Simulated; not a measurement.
# The hydrogen interstitial H_i (bond centre, by F) in BaLiF3 (Pm-3m) at charge −1

How does the lattice of BaLiF3 (Pm-3m) respond to H_i (bond centre, by F) at charge −1, and which states lie at the filling edge? The model is a cell of 80 host atoms with 1 H put in.

Program: an electronic-structure code. Level of theory: plane-wave PAW DFT, PBEsol and r2SCAN; relaxation and single points of a defect supercell at fixed charge in a uniform background. Results are calculated unless marked as measured.

## (1) The starting structure

The cell holds 81 atoms: 16 Ba, 16 Li, 48 F and 1 H. Its edges and angles: a = 11.197 Å, b = 11.197 Å, c = 11.197 Å, α = 60.0°, β = 60.0°, γ = 60.0°. It derives from BaLiF3 (space group Pm-3m). Nearest the centre at fractional (0.438, 0.312, 0.812): H81 at 0.00 Å, F55 at 0.99 Å, Li14 at 0.99 Å, F49 at 2.21 Å, F77 at 2.21 Å, F40 at 2.21 Å, F8 at 2.21 Å, F26 at 2.97 Å. The cell carries charge −1.

As a file:

```xyz
81
Lattice="0.0000 7.9172 7.9172 7.9172 0.0000 7.9172 7.9172 7.9172 0.0000" Properties=species:S:1:pos:R:3 pbc="T T T"
Ba    0.0000    0.0000    0.0000
Ba    3.9586    3.9586    3.9586
Li    1.9793    1.9793    1.9793
Li    5.9379    5.9379    5.9379
F     3.9586    1.9793    1.9793
F     0.0000    1.9793    1.9793
F     1.9793    1.9793    0.0000
F     1.9793    1.9793    3.9586
F     1.9793    0.0000    1.9793
F     1.9793    3.9586    1.9793
Ba    3.9586    3.9586    0.0000
Ba    7.9172    7.9172    3.9586
Li    5.9379    5.9379    1.9793
Li    9.8965    9.8965    5.9379
F     7.9172    5.9379    1.9793
F     3.9586    5.9379    1.9793
F     5.9379    5.9379    0.0000
F     5.9379    5.9379    3.9586
F     5.9379    3.9586    1.9793
F     5.9379    7.9172    1.9793
Ba    3.9586    0.0000    3.9586
Ba    7.9172    3.9586    7.9172
Li    5.9379    1.9793    5.9379
Li    9.8965    5.9379    9.8965
F     7.9172    1.9793    5.9379
F     3.9586    1.9793    5.9379
F     5.9379    1.9793    3.9586
F     5.9379    1.9793    7.9172
F     5.9379    0.0000    5.9379
F     5.9379    3.9586    5.9379
Ba    7.9172    3.9586    3.9586
Ba   11.8758    7.9172    7.9172
Li    9.8965    5.9379    5.9379
Li   13.8551    9.8965    9.8965
F    11.8758    5.9379    5.9379
F     7.9172    5.9379    5.9379
F     9.8965    5.9379    3.9586
F     9.8965    5.9379    7.9172
F     9.8965    3.9586    5.9379
F     9.8965    7.9172    5.9379
Ba    0.0000    3.9586    3.9586
Ba    3.9586    7.9172    7.9172
Li    1.9793    5.9379    5.9379
Li    5.9379    9.8965    9.8965
F     3.9586    5.9379    5.9379
F     0.0000    5.9379    5.9379
F     1.9793    5.9379    3.9586
F     1.9793    5.9379    7.9172
F     1.9793    3.9586    5.9379
F     1.9793    7.9172    5.9379
Ba    3.9586    7.9172    3.9586
Ba    7.9172   11.8758    7.9172
Li    5.9379    9.8965    5.9379
Li    9.8965   13.8551    9.8965
F     7.9172    9.8965    5.9379
F     3.9586    9.8965    5.9379
F     5.9379    9.8965    3.9586
F     5.9379    9.8965    7.9172
F     5.9379    7.9172    5.9379
F     5.9379   11.8758    5.9379
Ba    3.9586    3.9586    7.9172
Ba    7.9172    7.9172   11.8758
Li    5.9379    5.9379    9.8965
Li    9.8965    9.8965   13.8551
F     7.9172    5.9379    9.8965
F     3.9586    5.9379    9.8965
F     5.9379    5.9379    7.9172
F     5.9379    5.9379   11.8758
F     5.9379    3.9586    9.8965
F     5.9379    7.9172    9.8965
Ba    7.9172    7.9172    7.9172
Ba   11.8758   11.8758   11.8758
Li    9.8965    9.8965    9.8965
Li   13.8551   13.8551   13.8551
F    11.8758    9.8965    9.8965
F     7.9172    9.8965    9.8965
F     9.8965    9.8965    7.9172
F     9.8965    9.8965   11.8758
F     9.8965    7.9172    9.8965
F     9.8965   11.8758    9.8965
H     8.9069    9.8965    5.9379
```

Known beforehand: the electronic dielectric constant, 2.69, and the static one, 15.66, from a response run on this crystal (DFPT, PBEsol) at that run's own cell.

The cell's shortest repeat is 11.2 Å.

## (2) Geometry, PBEsol

Each atom starts 0.05 Å or so off its site in a random direction: a symmetric start keeps its symmetry, and would miss off-centre moves and Jahn–Teller distortions. Forces are taken at one point at (¼, ¼, ¼). The cell holds 1 electron more than the neutral one, with a uniform background that keeps it neutral on the whole.

Input file qm1.relax/input.yaml:

```yaml
crystal:
  lattice:
    - [0.0, 3.95861044, 3.95861044]
    - [3.95861044, 0.0, 3.95861044]
    - [3.95861044, 3.95861044, 0.0]
  atoms:
    - { symbol: Ba, position: [0.0, 0.0, 0.0] }
    - { symbol: Ba, position: [0.5, 0.5, 0.5] }
    - { symbol: Li, position: [0.25, 0.25, 0.25] }
    - { symbol: Li, position: [0.75, 0.75, 0.75] }
    - { symbol: F, position: [0.0, 0.5, 0.5] }
    - { symbol: F, position: [0.5, 0.0, 0.0] }
    - { symbol: F, position: [0.0, 0.0, 0.5] }
    - { symbol: F, position: [0.5, 0.5, 0.0] }
    - { symbol: F, position: [0.0, 0.5, 0.0] }
    - { symbol: F, position: [0.5, 0.0, 0.5] }
  supercell: [2, 2, 2]
  defects: [{ interstitial: { symbol: H, position: [0.4375, 0.3125, 0.8125] } }]
total_charge: -1
basis:
  ecutwfc: 420
  xc_grid: 2
hamiltonian:
  xc: pbesol
kpoints:
  mp_grid: { grid: [1, 1, 1], shift: [0.25, 0.25, 0.25] }
scf:
  occupations: { method: fixed }
  max_iter: 80
output:
  forces: true
  charged_corrections: { epsilon: 2.69, static_epsilon: 15.66 }
relax:
  f_tol: 0.02
  max_steps: 80
  random_displacement: { amplitude: 0.05, seed: 8340 }
checkpoint:
  write: "../qm1.relax.run"
  compress: false
  write_wavefunctions: true
  write_every: 100000
```

Run with:

```bash
$ dft run input.yaml --threads 4 --pin off --max-ram 7536MiB --backend cpu --events-out ev --progress --plain --runs-dir out
```

Numbers of over 12 decimals in the logs are rounded to 6 here.

Output:

```text
[... repeated set-up lines and file paths are left out, and long positions are rounded to six places ...]
Engine: dft, aarch64-unknown-linux-gnu
Pseudopotentials: kind: paw
Pseudopotential: Ba, paw, valence charge 10, recommended cutoff 420 eV (normal), Ba.paw
Pseudopotential: Li, paw, valence charge 3, recommended cutoff 420 eV (normal), Li.paw
Pseudopotential: F, paw, valence charge 7, recommended cutoff 420 eV (normal), F.paw
Pseudopotential: H, paw, valence charge 1, recommended cutoff 420 eV (normal), H.paw
Functional definition: PBEsol
  exchange = pbesol_x
  correlation = pbesol_c
Crystal: 81 atoms, lattice volume = 992.541 Å³
Basis set: ecut = 420 eV, 19579 PW (Γ), exchange–correlation on 150×150×150 points (8 copies of the dense FFT grid, shifted against one another)
Bands: 354, of which v1, the nominal top of the filled ones, is band 273 counted from 1 (272 counted from 0)
Symmetry: 1 space group operations
k-points: 1
Non-local potential: Ba, projectors of the file, l = 0: 3, l = 1: 2, l = 2: 2, l = 3: 2
Non-local potential: Li, projectors of the file, l = 0: 3, l = 1: 2, l = 2: 1
Non-local potential: F, projectors of the file, l = 0: 2, l = 1: 2, l = 2: 1
Non-local potential: H, projectors of the file, l = 0: 2, l = 1: 1
PAW form: soft (Blöchl's): semilocal exchange-correlation on the pseudo side does not see the compensation charge
PAW frozen core: Ba, regenerated for the run's functional, and the local potential with it (the file was generated under x = pbe(κ = 0.804, μ = 0.219515), c = pbe(β = 0.066725))
PAW frozen core: F, regenerated for the run's functional, and the local potential with it (the file was generated under x = pbe(κ = 0.804, μ = 0.219515), c = pbe(β = 0.066725))
PAW one-centre angular grid: Ba, 194 points (default); XC on 64 Gauss nodes
PAW one-centre angular grid: Li, 110 points (default); XC on 64 Gauss nodes
PAW one-centre angular grid: F, 110 points (default); XC on 64 Gauss nodes
PAW one-centre angular grid: H, 110 points (default); XC on 64 Gauss nodes
Initial density: superposition of atomic densities (neutral atoms scaled as one to the charged cell's electrons: chi_scale 0, normalization atom), corrected by the library's trained network
Initial wavefunctions: pseudopotential atomic-orbital guess
Functional: x = pbesol(κ = 0.804, μ = 0.123457), c = pbesol(β = 0.046)
SCF iter   1: F=—  HF=-135614.095556 eV  |F-HF|=—  |Δ(HF+E_count)|=         —  Δρ=2.58e-2  dr2=5.29e0  ethr=1.77e-3  ⟨swp⟩=5.0  Hψ=1029  notcnv=0  defer=79
preconditioner: auto → Resta (q_TF=auto, 2.470 Å⁻¹)  ε∞=4.2  [insulator: Δε(μ)=0.009 eV  Ē_g=12.984 eV  n_scr=258 (ndim 8)  ℏωp=23.2 eV  f_vac=0.000  ε∞_Penn≈4.2]
SCF iter   2: F=—  HF=-135613.637813 eV  |F-HF|=—  |Δ(HF+E_count)|=   4.58e-1  Δρ=2.41e-2  dr2=9.30e0  ethr=9.70e-4  ⟨swp⟩=2.0  Hψ=624  notcnv=0  defer=79
SCF iter   3: F=—  HF=-135613.071801 eV  |F-HF|=—  |Δ(HF+E_count)|=   5.66e-1  Δρ=1.18e-2  dr2=2.06e0  ethr=9.70e-4  ⟨swp⟩=4.0  Hψ=523  notcnv=0  defer=79
SCF iter   4: F=—  HF=-135612.921100 eV  |F-HF|=—  |Δ(HF+E_count)|=   1.51e-1  Δρ=6.52e-3  dr2=6.39e-1  ethr=3.77e-4  ⟨swp⟩=3.0  Hψ=511  notcnv=0  defer=79
SCF iter   5: F=—  HF=-135612.887651 eV  |F-HF|=—  |Δ(HF+E_count)|=   3.34e-2  Δρ=2.91e-3  dr2=1.46e-1  ethr=1.17e-4  ⟨swp⟩=3.0  Hψ=425  notcnv=0  defer=79
SCF iter   6: F=—  HF=-135612.898607 eV  |F-HF|=—  |Δ(HF+E_count)|=   1.10e-2  Δρ=6.86e-3  dr2=9.19e-1  ethr=2.68e-5  ⟨swp⟩=5.0  Hψ=543  notcnv=0  defer=79  recentre
SCF iter   7: F=—  HF=-135612.879406 eV  |F-HF|=—  |Δ(HF+E_count)|=   1.92e-2  Δρ=1.44e-3  dr2=3.28e-2  ethr=2.68e-5  ⟨swp⟩=4.0  Hψ=539  notcnv=0  defer=79
SCF iter   8: F=—  HF=-135612.876310 eV  |F-HF|=—  |Δ(HF+E_count)|=   3.10e-3  Δρ=8.34e-4  dr2=1.31e-2  ethr=6.00e-6  ⟨swp⟩=3.0  Hψ=538  notcnv=0  defer=79
SCF iter   9: F=—  HF=-135612.876591 eV  |F-HF|=—  |Δ(HF+E_count)|=   2.81e-4  Δρ=1.84e-3  dr2=6.66e-2  ethr=2.41e-6  ⟨swp⟩=3.0  Hψ=535  notcnv=0  defer=79  recentre
SCF iter  10: F=—  HF=-135612.874971 eV  |F-HF|=—  |Δ(HF+E_count)|=   1.62e-3  Δρ=6.17e-4  dr2=7.58e-3  ethr=2.41e-6  ⟨swp⟩=2.0  Hψ=278  notcnv=0  defer=79
SCF iter  11: F=—  HF=-135612.875822 eV  |F-HF|=—  |Δ(HF+E_count)|=   8.51e-4  Δρ=2.83e-4  dr2=1.67e-3  ethr=1.39e-6  ⟨swp⟩=1.0  Hψ=364  notcnv=0  defer=79
SCF iter  12: F=—  HF=-135612.875765 eV  |F-HF|=—  |Δ(HF+E_count)|=   5.69e-5  Δρ=1.27e-4  dr2=2.88e-4  ethr=3.05e-7  ⟨swp⟩=2.0  Hψ=278  notcnv=0  defer=79
SCF iter  13: F=—  HF=-135612.875750 eV  |F-HF|=—  |Δ(HF+E_count)|=   1.49e-5  Δρ=7.34e-5  dr2=1.00e-4  ethr=5.27e-8  ⟨swp⟩=2.0  Hψ=550  notcnv=0  defer=79
SCF iter  14: F=-135612.875737 eV  HF=-135612.875739 eV  |F-HF|=1.66e-6  |Δ(HF+E_count)|=   1.11e-5  Δρ=1.54e-5  dr2=4.04e-6  ethr=1.83e-9  ⟨swp⟩=4.0  Hψ=1165  notcnv=0
SCF 1 converged in 14 iterations: F = -135612.875737 eV  dr2 = 4.04e-6
  greatest PAW one-centre occupation: 1.000 electrons in one spin orbital (limit 2), on the Li atom at site 53 (counted from 0), in its partial waves of l = 0
relax step   1: F+E_penalty+E_count = -135612.87573712 eV  Δ(F+E_penalty+E_count) = +0.000e0 eV  max|allowed force component| = 1.352e1 eV/Å  Δτ_max = 0.0000 Å  (14 SCF iters, dr2 threshold 1.00e-5 eV, accepted)
[... the SCF cycles and remarks between the steps are left out from here to the last step ...]
relax step   2: F+E_penalty+E_count = -135614.98474998 eV  Δ(F+E_penalty+E_count) = -2.109e0 eV  max|allowed force component| = 7.878e0 eV/Å  Δτ_max = 0.1950 Å  (20 SCF iters, dr2 threshold 1.00e-4 eV, accepted)
relax step   3: F+E_penalty+E_count = -135616.89833005 eV  Δ(F+E_penalty+E_count) = -1.914e0 eV  max|allowed force component| = 2.682e0 eV/Å  Δτ_max = 0.2000 Å  (15 SCF iters, dr2 threshold 1.00e-4 eV, accepted)
relax step   4: F+E_penalty+E_count = -135617.81434864 eV  Δ(F+E_penalty+E_count) = -9.160e-1 eV  max|allowed force component| = 2.922e0 eV/Å  Δτ_max = 0.1950 Å  (9 SCF iters, dr2 threshold 1.00e-4 eV, accepted)
relax step   5: F+E_penalty+E_count = -135618.96805684 eV  Δ(F+E_penalty+E_count) = -1.154e0 eV  max|allowed force component| = 2.347e0 eV/Å  Δτ_max = 0.1955 Å  (8 SCF iters, dr2 threshold 1.00e-4 eV, accepted)
relax step   6: F+E_penalty+E_count = -135619.97493490 eV  Δ(F+E_penalty+E_count) = -1.007e0 eV  max|allowed force component| = 1.549e0 eV/Å  Δτ_max = 0.1951 Å  (6 SCF iters, dr2 threshold 1.00e-4 eV, accepted)
relax step   7: F+E_penalty+E_count = -135620.43804039 eV  Δ(F+E_penalty+E_count) = -4.631e-1 eV  max|allowed force component| = 1.577e0 eV/Å  Δτ_max = 0.1943 Å  (5 SCF iters, dr2 threshold 1.00e-4 eV, accepted)
relax step   8: F+E_penalty+E_count = -135620.87034715 eV  Δ(F+E_penalty+E_count) = -4.323e-1 eV  max|allowed force component| = 9.957e-1 eV/Å  Δτ_max = 0.2000 Å  (5 SCF iters, dr2 threshold 1.00e-4 eV, accepted)
relax step   9: F+E_penalty+E_count = -135621.17441468 eV  Δ(F+E_penalty+E_count) = -3.041e-1 eV  max|allowed force component| = 6.095e-1 eV/Å  Δτ_max = 0.2000 Å  (5 SCF iters, dr2 threshold 1.00e-4 eV, accepted)
relax step  10: F+E_penalty+E_count = -135621.39418542 eV  Δ(F+E_penalty+E_count) = -2.198e-1 eV  max|allowed force component| = 2.899e-1 eV/Å  Δτ_max = 0.2000 Å  (5 SCF iters, dr2 threshold 1.00e-4 eV, accepted)
relax step  11: F+E_penalty+E_count = -135621.51242586 eV  Δ(F+E_penalty+E_count) = -1.182e-1 eV  max|allowed force component| = 1.065e-1 eV/Å  Δτ_max = 0.2000 Å  (6 SCF iters, dr2 threshold 1.90e-5 eV, accepted)
relax step  12: F+E_penalty+E_count = -135621.53385692 eV  Δ(F+E_penalty+E_count) = -2.143e-2 eV  max|allowed force component| = 1.843e-2 eV/Å  Δτ_max = 0.1220 Å  (6 SCF iters, dr2 threshold 1.53e-6 eV, accepted)
iter 1 solved again at ethr=2.71e-10 eV; its pass at ethr=3.10e-3 eV (dr2=1.48e-6 eV) is discarded
SCF iter   1: F=—  HF=-135621.533992 eV  |F-HF|=—  |Δ(HF+E_count)|=         —  Δρ=1.50e-5  dr2=1.48e-6  ethr=2.71e-10  ⟨swp⟩=1.0  Hψ=803  notcnv=0  defer=76
SCF iter   2: F=—  HF=-135621.533858 eV  |F-HF|=—  |Δ(HF+E_count)|=   1.35e-4  Δρ=4.52e-6  dr2=2.65e-7  ethr=2.70e-10  ⟨swp⟩=2.0  Hψ=551  notcnv=0  defer=76
SCF iter   3: F=—  HF=-135621.533858 eV  |F-HF|=—  |Δ(HF+E_count)|=   1.95e-8  Δρ=2.73e-6  dr2=1.09e-7  ethr=1.83e-11  ⟨swp⟩=4.0  Hψ=1162  notcnv=0
SCF iter   4: F=-135621.533858 eV  HF=-135621.533858 eV  |F-HF|=2.65e-9  |Δ(HF+E_count)|=   1.96e-8  Δρ=8.84e-7  dr2=4.26e-9  ethr=1.83e-11  ⟨swp⟩=4.0  Hψ=1160  notcnv=0
SCF 13 converged in 4 iterations: F = -135621.533858 eV  dr2 = 4.26e-9
relax step  13: F+E_penalty+E_count = -135621.53385756 eV  Δ(F+E_penalty+E_count) = -6.421e-7 eV  max|allowed force component| = 1.849e-2 eV/Å  Δτ_max = 0.0000 Å  (4 SCF iters, accepted)
NSCF: frozen V_eff on 1 k-points
the band table was solved once a step of the walk had ended and its energy, with any forces and stress, was formed, with the checks that follow a solve (1582 applications of the Hamiltonian). They found nothing against the state; [...]
SCF converged after 4 iterations
Free energy (F): -135621.533858 eV
Harris-Foulkes:  -135621.533858 eV  (|F-HF|=2.65e-9)
Internal energy: -135621.533858 eV  (E = F + TS)
E sigma→0 (E₀):  -135621.533858 eV
Fermi energy:    8.999424 eV
--- Per-component energies (eV) ---
  E_band       = -2253.738606
  E_kinetic    = 13054.474656
  E_local      = -30257.646495  (includes V_loc(G=0)·N_el)
  E_nonlocal   = 3950.255002
  E_hartree    = 11150.096199
  E_xc         = -6691.292907
  E_vxc        = -7359.789383  (∫ρ·V_xc dr)
  E_paw        = -91859.453507  (= ΣΔE_a)
  E_vpaw       = -3941.327576  (= ΣTr[D̂ρ^β])
  E_aug_tail   = 0.097413  (compensation charges beyond the density's cutoff)
  E_ewald      = -34972.524395
  E_core_change = 4.460177  (= ΣΔE_core)
  E_smearing   = -0.000000  (= −TS)
  E_closure    = 0.000000  (closes the sum)
  E_deformation_potential = -18.345579  (in the stress; not in F)
  Σ components = -135621.533858   (vs F -135621.533858, Δ=0.00e0)
--- Forces (eV/Å), atoms counted from 1 ---
  atom   1  Ba     0.00614236     0.00127828     0.00898110
  atom   2  Ba    -0.00097594     0.00359392    -0.00700411
  [... 5 atoms left out ...]
  atom   8  F     -0.00566738    -0.00244192     0.00202984
  [... 5 atoms left out ...]
  atom  14  Li    -0.01817153    -0.01106959     0.00004237
  [... 25 atoms left out ...]
  atom  40  F      0.00797583     0.01276517    -0.00442150
  [... 8 atoms left out ...]
  atom  49  F     -0.00249074     0.00645882     0.00046004
  [... 2 atoms left out ...]
  atom  52  Ba     0.00344087    -0.00348189    -0.01001555
  atom  53  Li     0.01432308    -0.00014875    -0.00036241
  [... 1 atom left out ...]
  atom  55  F      0.01185259    -0.00114948    -0.00339781
  [... 15 atoms left out ...]
  atom  71  Ba     0.00065175    -0.00704330     0.00961592
  [... 5 atoms left out ...]
  atom  77  F     -0.00240913    -0.00193529     0.00030994
  [... 3 atoms left out ...]
  atom  81  H      0.00592501     0.00768236     0.01803472
  max |Σ_I F_I| component: 1.17e-5 eV/Å
--- Charged-cell corrections in eV (Makov–Payne, q = -1.000 e, ε = 15.660) ---
  F (periodic)     = -135621.533858  (uncorrected; the corrections below are reported, never added to it)
  E_corr1          = +0.133123  (monopole, q²α_M/2εL)
  F Makov-Payne    = -135621.400734  (F + E_corr1; no measured alignment; for a localised charge, not one spread in a band: unchecked)
  no potential alignment in this run, which stands beside a crystal: run the host's input off dft write-host-input, and read the two finished runs by dft place-levels (neither reads a slab, a wire or a sheet, whose cell leaves a vacuum)
--- Band table (eV) ---
  k-point 0: bands = ["-35.1348", "-35.1336", "-35.1172", "-35.1171", [... 346 left out ...] "16.4594", "16.4703", "16.4865", "16.5143"]
--- Relaxed structure (13 steps of the walk, 13 accepted, 0 SCFs on fresh bases) ---
  F+E_penalty+E_count = -135621.53385756 eV   max|allowed force component| = 1.849e-2 eV/Å
  atoms:
    - { symbol: Ba, position: [9.344921811684295e-5, -0.001709, 0.002383] }
    - { symbol: Ba, position: [0.252989, 0.251302, 0.246854] }
    [... 5 atoms left out ...]
    - { symbol: F, position: [0.251081, 0.249006, -0.002151] }
    [... 5 atoms left out ...]
    - { symbol: Li, position: [0.377013, 0.372802, 0.855579] }
    [... 25 atoms left out ...]
    - { symbol: F, position: [0.212871, 0.536779, 0.780377] }
    [... 8 atoms left out ...]
    - { symbol: F, position: [0.497236, 0.252583, 0.012438] }
    [... 2 atoms left out ...]
    - { symbol: Ba, position: [0.755014, 0.249216, 0.751473] }
    - { symbol: Li, position: [0.623701, 0.126281, 0.631134] }
    [... 1 atom left out ...]
    - { symbol: F, position: [0.542831, 0.207131, 0.784504] }
    [... 15 atoms left out ...]
    - { symbol: Ba, position: [0.508257, 0.506868, 0.490014] }
    [... 5 atoms left out ...]
    - { symbol: F, position: [0.500534, 0.498770, 0.748012] }
    [... 3 atoms left out ...]
    - { symbol: H, position: [0.380509, 0.368942, 0.680238] }
```

It took 3.4 min on 4 threads of Arm Neoverse V2, shared host; peak memory 2.2 GiB.

The steps of the relaxation:

```tsv
step	energy less that of the first step (eV)	largest force component (eV/Å)
1	0.0000	13.5230
2	-2.1090	7.8778
3	-4.0226	2.6819
4	-4.9386	2.9223
5	-6.0923	2.3468
6	-7.0992	1.5490
7	-7.5623	1.5773
8	-7.9946	0.9957
9	-8.2987	0.6095
10	-8.5184	0.2899
11	-8.6367	0.1065
12	-8.6581	0.0184
13	-8.6581	0.0185
```

The atoms that moved most (Å, from the sites as typed, ahead of the random displacement, the mean shift of all atoms taken out):

```tsv
atom	dx	dy	dz	length
H81	-0.599	-1.500	-0.003	1.615
F55	-0.064	0.611	0.001	0.614
F40	0.533	-0.055	-0.002	0.536
Li14	-0.169	-0.139	0.000	0.219
F60	-0.148	0.048	0.003	0.156
F49	0.121	0.075	0.000	0.142
Ba12	-0.017	-0.013	-0.129	0.131
F26	0.065	0.109	-0.001	0.127
```

The largest force component ends at 0.0185 eV/Å, within the tolerance of 0.02 eV/Å. The energy fell by 8.66 eV, counted from the randomly displaced start.

Neighbours of H81 at the end:

```tsv
atom	distance (Å)
Li14	1.966
F55	2.159
F40	2.188
Ba71	2.200
Ba12	2.200
F59	2.538
F36	2.579
Li53	2.774
```

(Continued in part 2 of 2.)

[Logs are printed without paths, hosts, clocks, repeated set-up lines and the standing remarks that a program may print on its own settings, such as how far it seeks lower states.]

[Hosts, paths, dates, database ids (printed as entryN), source tags and the programs' standing remarks are cut or masked in the printed files.]

[A defect's name tells the site on which it was built; relaxed atoms can leave that site.]

[For some hosts the program warned that the k-mesh of the response run may be too coarse for force constants and the static dielectric constant; such warnings are not shown here.]
